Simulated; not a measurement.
Planning a run of the program on Si3NiP4 (I-42m). The input:

```yaml
crystal:
  lattice:
    - [-2.5799, 2.5799, 5.175]
    - [2.5799, -2.5799, 5.175]
    - [2.5799, 2.5799, -5.175]
  atoms:
    - { symbol: Si, position: [0.5, 0.5, 0.0] }
    - { symbol: Si, position: [0.25, 0.75, 0.5] }
    - { symbol: Si, position: [0.75, 0.25, 0.5] }
    - { symbol: Ni, position: [0.0, 0.0, 0.0] }
    - { symbol: P, position: [0.6386, 0.1242, 0.0] }
    - { symbol: P, position: [0.8758, 0.8758, 0.5144] }
    - { symbol: P, position: [0.1242, 0.6386, 0.0] }
    - { symbol: P, position: [0.3614, 0.3614, 0.4856] }
kpoints:
  mp_grid: { grid: [4, 4, 4] }
  band_path:
    path:
      - [0.0, 0.0, 0.0]
      - [0.0, 0.0, 0.5]
      - [0.25, 0.25, 0.25]
      - [0.0, 0.5, 0.0]
      - [0.5, 0.5, -0.5]
      - [0.31213339, 0.68786661, -0.31213339]
      - [-0.31213339, 0.31213339, 0.31213339]
      - [-0.12426678, 0.12426678, 0.5]
      - [0.35, 0.35, -0.35]
    npoints: 1
hamiltonian:
  xc: hse06
scf:
  occupations: { method: fixed }
  n_extra_bands: 6
output:
  eigenvalues: true
  write_density: true
  write_potential: true
  elf: true
  volumetric_format: npy
```

```sh
dft run input.yaml --threads 3 --pin off --max-ram 92160MiB --backend cuda --events-out ev --progress --plain --runs-dir out --devices 1 --max-vram 13GiB
```

Q: Estimate wall time and host memory on 1 × NVIDIA H100 80GB HBM3 (shared by 6 runs) with 3 threads of AMD EPYC 7R13 (Zen 3), shared host.

It took 32 s; on shared hardware allow 16 s to 64 s. Peak host memory was 1.4 GiB. The sizes that set the cost: 2705 plane waves a state, 13 irreducible k points and 21 SCF cycles.

Exact exchange couples every pair of k points and filled bands, so it costs far more than a semilocal run.

[Paths, hosts, dates, memory and timing lines, banners, echoed tables and standing remarks are left out of the program output.]

[Logs are printed without paths, hosts, clocks, repeated set-up lines and the standing remarks that a program may print on its own settings, such as how far it seeks lower states.]

[Runs of the session that timed out or met a known fault of the program may be left out.]

[Cells called generated may have been cut or substituted from an entry of the Crystallography Open Database or the Materials Project.]

[Hosts, paths, dates, database ids (printed as entryN), source tags and the programs' standing remarks are cut or masked in the printed files.]
